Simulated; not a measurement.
# Bands by layer and vacuum level of monolayer SnO, part 2 of 2

Aim: the bands that angle-resolved photoemission would see on monolayer SnO, and the vacuum level. Spin–orbit coupling is left out of the bands unless a step names it.

DFT, PBEsol, plane-wave PAW, default files, scalar-relativistic.

So far, gap on the k-mesh (eV): step 2 (relaxation) 2.54.

### 3. Bands by layer (continued)

Regions along c: top from 9.7 to 14.1 Å, middle from 8.3 to 9.5 Å.

States with weight above 0.08 nearest the zero at S of the zone, within the window kept, -6.6 to 6.4 eV (levels that the program groups as degenerate share a row):

```csv
E (eV),"weight, total","weight, top","weight, middle"
-4.01,1.00,0.14,0.61
-4.01,1.00,0.11,0.61
-3.36,1.00,0.02,0.81
-3.36,1.00,0.08,0.81
-0.65,1.00,0.58,0.32
-0.64,1.00,0.05,0.32
3.01,1.00,0.72,0.20
3.02,1.00,0.04,0.20
5.71,1.00,0.42,0.47
5.72,1.00,0.03,0.47
```

States with weight above 0.08 nearest the zero at Γ of the zone, within the window kept, -6.6 to 6.4 eV (levels that the program groups as degenerate share a row):

```csv
E (eV),"weight, total","weight, top","weight, middle"
-5.08,1.00,0.06,0.80
-4.79,1.00,0.07,0.78
-3.89,1.00,0.40,0.16
-2.70,1.00,0.04,0.86
-2.19,1.00,0.08,0.66
-0.85,1.00,0.02,0.90
-0.18,1.00,0.28,0.36
2.81,1.00,0.25,0.41
3.07,1.00,0.18,0.51
5.19,1.00,0.13,0.05
```

States with weight above 0.08 nearest the zero at N of the zone, within the window kept, -6.6 to 6.4 eV (levels that the program groups as degenerate share a row):

```csv
E (eV),"weight, total","weight, top","weight, middle"
-4.41,1.00,0.16,0.50
-3.77,1.00,0.14,0.53
-1.68,1.00,0.02,0.92
-1.16,1.00,0.38,0.21
-0.51,1.00,0.38,0.21
-0.42,1.00,0.01,0.93
2.88,1.00,0.43,0.09
3.08,1.00,0.39,0.15
4.96,1.00,0.38,0.20
5.39,1.00,0.38,0.20
```

States with weight above 0.08 nearest the zero at P of the zone, within the window kept, -6.6 to 6.4 eV (levels that the program groups as degenerate share a row):

```csv
E (eV),"weight, total","weight, top","weight, middle"
-4.41,1.00,0.16,0.50
-3.77,1.00,0.14,0.53
-1.68,1.00,0.02,0.92
-1.16,1.00,0.38,0.21
-0.51,1.00,0.38,0.21
-0.42,1.00,0.01,0.93
2.88,1.00,0.43,0.09
3.08,1.00,0.39,0.15
4.96,1.00,0.38,0.20
5.39,1.00,0.38,0.20
```

The largest force component on a free atom is 0.041 eV/Å, a little over the usual target of 0.03 eV/Å.

### 4. Field of 0.05 V/Å

A field of 0.05 V/Å is put across the sheet, as a gate would, with the atoms held; the dipole correction keeps the images out.

Contents of input.yaml:

```yaml
crystal:
  lattice:
    - [3.7986313322, 0.0, 0.0]
    - [0.507972433, 3.7645137808, 0.0]
    - [0.0, 0.0, 17.73552]
  atoms:
    - { symbol: Sn, position: [0.0150038025, 0.0150038025, 0.5669429383] }
    - { symbol: O, position: [1.0144012106, 0.5142943021, 0.5009255101] }
    - { symbol: O, position: [0.5142943021, 1.0144012106, 0.5009255101] }
    - { symbol: Sn, position: [0.5153006847, 0.5153006847, 0.4349679835] }
kpoints:
  mp_grid: { grid: [8, 8, 1] }
  band_path:
    path:
      - [[0.5, 0.0, 0.0], [0.0, 0.0, 0.0], [0.5, 0.5, 0.0]]
      - [[0.5, -0.5, 0.0], [0.0, 0.0, 0.0]]
    npoints: 16
scf:
  occupations: { method: fermi_dirac, width: 0.02 }
  n_extra_bands: 8
hamiltonian:
  xc: pbesol
  pseudopotentials: { kind: paw }
output:
  forces: true
  write_potential: true
  volumetric_format: []
  fatbands: true
efield:
  axis: 3
  dipole_correction: true
  amplitude: 0.05
```

The run is started by

```
> dft run input.yaml --threads 4 --pin off --max-ram 11264MiB --backend cpu --events-out ev --progress --plain --runs-dir out
```

It took 10 s on 4 threads of Arm Neoverse V2, shared host; peak memory 0.54 GiB.

This step gave:

```
free energy                         : -13020.7803 eV
Fermi energy                        : -0.1631 eV
gap on the path                     : 2.503 eV
least direct gap on the path        : 2.575 eV
valence top on path                 : 0 eV
dipole of the cell along the normal : 0.02 e*A
```

The electronic bands at the labelled points (eV, zero at the valence-band maximum; v1 is the highest filled band, c1 the lowest empty one):

```csv
point,v4,v3,v2,v1,c1,c2
S,-3.37,-3.36,-0.65,-0.64,3.00,3.03
halfway,-2.76,-2.46,-1.33,-0.13,3.79,3.95
Γ,-2.70,-2.19,-0.85,-0.18,2.81,3.07
halfway,-3.08,-1.77,-0.61,-0.32,3.89,4.56
N,-1.68,-1.16,-0.51,-0.42,2.88,3.08
jump to P,-1.68,-1.16,-0.51,-0.42,2.88,3.08
halfway,-3.05,-2.09,-1.65,0.00,2.76,4.50
Γ,-2.70,-2.19,-0.85,-0.18,2.81,3.07
```

The two runs compared:

```csv
quantity,this run,base run,difference
gap on the path (eV),2.5033,2.495,0.00830
gap on the k-mesh (eV),2.5789,2.5790,-7.1e-5
```

On this path the gap is indirect, 2.50 eV, with the valence top between P and Γ and the conduction bottom between P and Γ. The least direct gap is 2.58 eV.

### 5. Field of 0.1 V/Å

A field of 0.1 V/Å is put across the sheet, as a gate would, with the atoms held; the dipole correction keeps the images out.

input.yaml, as its differences from that of step 4:

```diff
@@ -31,2 +31,2 @@
   dipole_correction: true
-  amplitude: 0.05
+  amplitude: 0.1
```

Wall time 9.6 s (4 threads); peak memory 0.55 GiB; 37 s of CPU time.

This step gave:

```
free energy                         : -13020.7818 eV
Fermi energy                        : -0.1638 eV
least direct gap on the path        : 2.574 eV
dipole of the cell along the normal : 0.039 e*A
```

The electronic bands at the labelled points (eV, zero at the valence-band maximum; v1 is the highest filled band, c1 the lowest empty one):

```csv
point,v4,v3,v2,v1,c1,c2
S,-3.37,-3.36,-0.66,-0.62,2.98,3.04
halfway,-2.76,-2.46,-1.33,-0.13,3.79,3.94
Γ,-2.70,-2.19,-0.85,-0.18,2.81,3.08
halfway,-3.08,-1.77,-0.61,-0.32,3.89,4.55
N,-1.68,-1.16,-0.51,-0.42,2.88,3.08
jump to P,-1.68,-1.16,-0.51,-0.42,2.88,3.08
halfway,-3.05,-2.09,-1.65,0.00,2.76,4.49
Γ,-2.70,-2.19,-0.85,-0.18,2.81,3.08
```

The two runs compared:

```csv
quantity,this run,base run,difference
gap on the path (eV),2.5029,2.495,0.00790
gap on the k-mesh (eV),2.5785,2.5790,-4.6e-4
```

On this path the gap is indirect, 2.50 eV, with the valence top between P and Γ and the conduction bottom between P and Γ. The least direct gap is 2.57 eV.

### 6. Field of 0.2 V/Å

A field of 0.2 V/Å is put across the sheet, as a gate would, with the atoms held; the dipole correction keeps the images out.

input.yaml, as its differences from that of step 5:

```diff
@@ -31,2 +31,2 @@
   dipole_correction: true
-  amplitude: 0.1
+  amplitude: 0.2
```

The job ended after 9.7 s (4 threads; peak memory 0.55 GiB; 38 s of CPU time).

This step gave:

* free energy: -13020.7876 eV
* Fermi energy: -0.1667 eV
* gap on the k-mesh: 2.577 eV
* gap on the path: 2.501 eV
* least direct gap on the path: 2.572 eV
* dipole of the cell along the normal: 0.078 e*A

The electronic bands at the labelled points (eV, zero at the valence-band maximum; v1 is the highest filled band, c1 the lowest empty one):

```csv
point,v4,v3,v2,v1,c1,c2
S,-3.37,-3.36,-0.69,-0.60,2.95,3.08
halfway,-2.76,-2.47,-1.33,-0.13,3.79,3.90
Γ,-2.70,-2.19,-0.85,-0.18,2.79,3.09
halfway,-3.08,-1.77,-0.61,-0.32,3.88,4.52
N,-1.68,-1.17,-0.51,-0.42,2.88,3.08
jump to P,-1.68,-1.17,-0.51,-0.42,2.88,3.08
halfway,-3.05,-2.09,-1.65,0.00,2.76,4.47
Γ,-2.70,-2.19,-0.85,-0.18,2.79,3.09
```

Side by side:

```csv
quantity,this run,base run,difference
gap on the path (eV),2.501,2.495,0.00600
gap on the k-mesh (eV),2.5767,2.5790,-0.00225
```

The value for the gap on the k-mesh stays at 2.58 eV, as in step 4 (changed since: field along the normal (V/Å) 0.2).

### 7. Field of 0.3 V/Å

A field of 0.3 V/Å is put across the sheet, as a gate would, with the atoms held; the dipole correction keeps the images out.

input.yaml, as its differences from that of step 6:

```diff
@@ -31,2 +31,2 @@
   dipole_correction: true
-  amplitude: 0.2
+  amplitude: 0.3
```

Run time: 9.8 s. Hardware: 4 threads; peak memory 0.54 GiB.

This step gave:

```
free energy                         : -13020.7973 eV
Fermi energy                        : -0.1716 eV
gap on the k-mesh                   : 2.574 eV
gap on the path                     : 2.498 eV
least direct gap on the path        : 2.568 eV
dipole of the cell along the normal : 0.116 e*A
```

Electronic bands along the path, in eV, zero at the valence-band maximum; v1 is the highest filled band, c1 the lowest empty one:

```csv
point,v4,v3,v2,v1,c1,c2
S,-3.37,-3.36,-0.71,-0.58,2.91,3.11
halfway,-2.76,-2.47,-1.33,-0.13,3.77,3.85
Γ,-2.70,-2.19,-0.85,-0.18,2.76,3.10
halfway,-3.08,-1.78,-0.61,-0.32,3.87,4.47
N,-1.68,-1.17,-0.50,-0.43,2.88,3.08
jump to P,-1.68,-1.17,-0.50,-0.43,2.88,3.08
halfway,-3.06,-2.09,-1.65,0.00,2.75,4.44
Γ,-2.70,-2.19,-0.85,-0.18,2.76,3.10
```

The two runs compared:

```csv
quantity,this run,base run,difference
gap on the path (eV),2.4978,2.495,0.00280
gap on the k-mesh (eV),2.5736,2.5790,-0.00535
```

The path shows an indirect gap of 2.50 eV (valence top between P and Γ, conduction bottom between P and Γ). The least direct gap is 2.57 eV.

### 8. Field of 0.4 V/Å

A field of 0.4 V/Å is put across the sheet, as a gate would, with the atoms held; the dipole correction keeps the images out.

input.yaml, as its differences from that of step 7:

```diff
@@ -31,2 +31,2 @@
   dipole_correction: true
-  amplitude: 0.3
+  amplitude: 0.4
```

Elapsed: 9.9 s, on 4 threads; peak memory 0.54 GiB.

Numbers from this step:

* free energy: -13020.8109 eV
* Fermi energy: -0.1786 eV
* gap on the k-mesh: 2.569 eV
* gap on the path: 2.493 eV
* least direct gap on the path: 2.563 eV
* dipole of the cell along the normal: 0.155 e*A

The electronic bands at the labelled points (eV, zero at the valence-band maximum; v1 is the highest filled band, c1 the lowest empty one):

```csv
point,v4,v3,v2,v1,c1,c2
S,-3.38,-3.36,-0.73,-0.56,2.87,3.14
halfway,-2.77,-2.47,-1.33,-0.13,3.72,3.81
Γ,-2.71,-2.19,-0.85,-0.18,2.72,3.12
halfway,-3.08,-1.78,-0.61,-0.32,3.86,4.39
N,-1.68,-1.18,-0.50,-0.43,2.87,3.07
jump to P,-1.68,-1.18,-0.50,-0.43,2.87,3.07
halfway,-3.06,-2.10,-1.66,0.00,2.75,4.39
Γ,-2.71,-2.19,-0.85,-0.18,2.72,3.12
```

Side by side:

```csv
quantity,this run,base run,difference
gap on the path (eV),2.4934,2.495,-0.00160
gap on the k-mesh (eV),2.5693,2.5790,-0.00971
```

For the gap on the k-mesh, step 4 gave 2.58 eV; this run, with field along the normal (V/Å) 0.4, gives 2.57 eV.

### 9. What came out

| Item | Value |
| --- | --- |
| ionisation potential | 5.36 eV |
| electron affinity (Kohn–Sham) | 2.87 eV |

What this shows: The valence top of monolayer SnO lies 5.36 eV below the vacuum and the lowest empty level 2.87 eV. The gap on the path is indirect, between two points on the line from P to Γ. At 21.2 eV the valence spectrum has its highest listed peaks within 10.8 eV at 0.7 eV (O 2p), 2.4 eV (O 2p), 2.8 eV (O 2p), 4.0 eV (O 2p) and 4.8 eV (O 2p). At 1486.7 eV the valence spectrum has its highest listed peaks within 13 eV at 0.2 eV (Sn 5s), 0.6 eV (Sn 5s), 1.3 eV (Sn 5s), 4.8 eV (mixed, Sn 5s leading) and 7.1 eV (Sn 5s), and the deeper Sn 4d line at 20.2 eV is higher still (without the spin–orbit splitting that a measurement shows). The shell named is the one with most of the intensity, cross sections included, not always the one with most states there. In the main run, from 1486.7 eV towards hard X-rays the Sn 5s share grows by 8 points, as its cross section falls more slowly with photon energy than those of the shells it gains on. With a field of 0.4 V/Å along the normal, the gap on the path stays within 0.02 eV. The in-plane lattice is the parent's, not this functional's own, and band edges are sensitive to such strain. Where the k-mesh misses a band edge that the path finds, ionisation potential and affinity are moved to the path's edges (step: bands). Semilocal functionals put filled localised shells such as Sn 4d too near the top of the filled states. Spin–orbit coupling is left out, which matters for the heavy atoms here. The affinity uses the Kohn–Sham gap, which is too small, so the true affinity is lower and the true ionisation potential usually higher.

[Logs are printed without paths, hosts, clocks, repeated set-up lines and the standing remarks that a program may print on its own settings, such as how far it seeks lower states.]

[Hosts, paths, dates, database ids (printed as entryN), source tags and the programs' standing remarks are cut or masked in the printed files.]

[Maps of the electrostatic potential energy from the program leave out the sawtooth potential of an applied field or a dipole correction, so their vacuum need not be flat; work functions include it.]
